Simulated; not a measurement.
RbBrF4 (layers cut from the bulk crystal), computed twice by G0W0.

The cell holds 12 atoms: 8 F, 2 Rb and 2 Br. Cell: a = 7.157 Å, b = 7.157 Å, c = 28.500 Å, α = 90.0°, β = 90.0°, γ = 90.0°. It derives from RbBrF4. Vacuum lies along c.

```xyz
12
Lattice="7.1572 0.0000 0.0000 0.0000 7.1572 0.0000 0.0000 0.0000 28.5000" Properties=species:S:1:pos:R:3
F     6.9905    1.7486   12.9348
F     5.4086    5.3272   12.9348
F     1.8300    3.7453   12.9348
F     3.4119    0.1667   12.9348
Rb    0.8317    6.3255   14.2500
Rb    4.4103    2.7469   14.2500
Br    0.8317    2.7469   14.2500
Br    4.4103    6.3255   14.2500
F     1.8300    3.7453   15.5652
F     3.4119    0.1667   15.5652
F     5.4086    5.3272   15.5652
F     6.9905    1.7486   15.5652
```

The structure was relaxed with PBE-D3(BJ). The runs that relaxed it are not among those shown. PAW set soft_2, made with PBE.

The first (start PBE, 2×2×1 mesh, 1000 empty bands, screening to 45 eV; 4 threads of Arm Neoverse V1, shared host) gave, on its mesh: starting gap 3.55 eV, G0W0 gap 8.70 eV, mean of 1 + 4πα/V (set by the cell height) 1.15, 8.8 min.

**Question.** The second changes empty bands from 1000 to 414 and screening cutoff (eV) from 45.0 to 25. What does it give?

It gave: starting gap 3.55 eV, G0W0 gap 9.09 eV, mean of 1 + 4πα/V (set by the cell height) 1.15, 1.8 min. The G0W0 gap moves by +0.39 eV, +0.00 eV from the start and +0.39 eV from the correction. Σc changes by −0.33 eV at the valence top and +0.06 eV at the conduction bottom, and Σx − Vxc between them by +0.00 eV.

Limits: not at the basis limit; coarse mesh for a sheet; no spin-orbit coupling.

[Paths, hosts, dates, memory and timing lines, banners, echoed tables and standing remarks are left out of the program output.]

[Logs are printed without paths, hosts, clocks, repeated set-up lines and the standing remarks that a program may print on its own settings, such as how far it seeks lower states.]

[Runs of the session that timed out or met a known fault of the program may be left out.]

[Cells called generated may have been cut or substituted from an entry of the Crystallography Open Database or the Materials Project.]

[Hosts, paths, dates, database ids (printed as entryN), source tags and the programs' standing remarks are cut or masked in the printed files.]
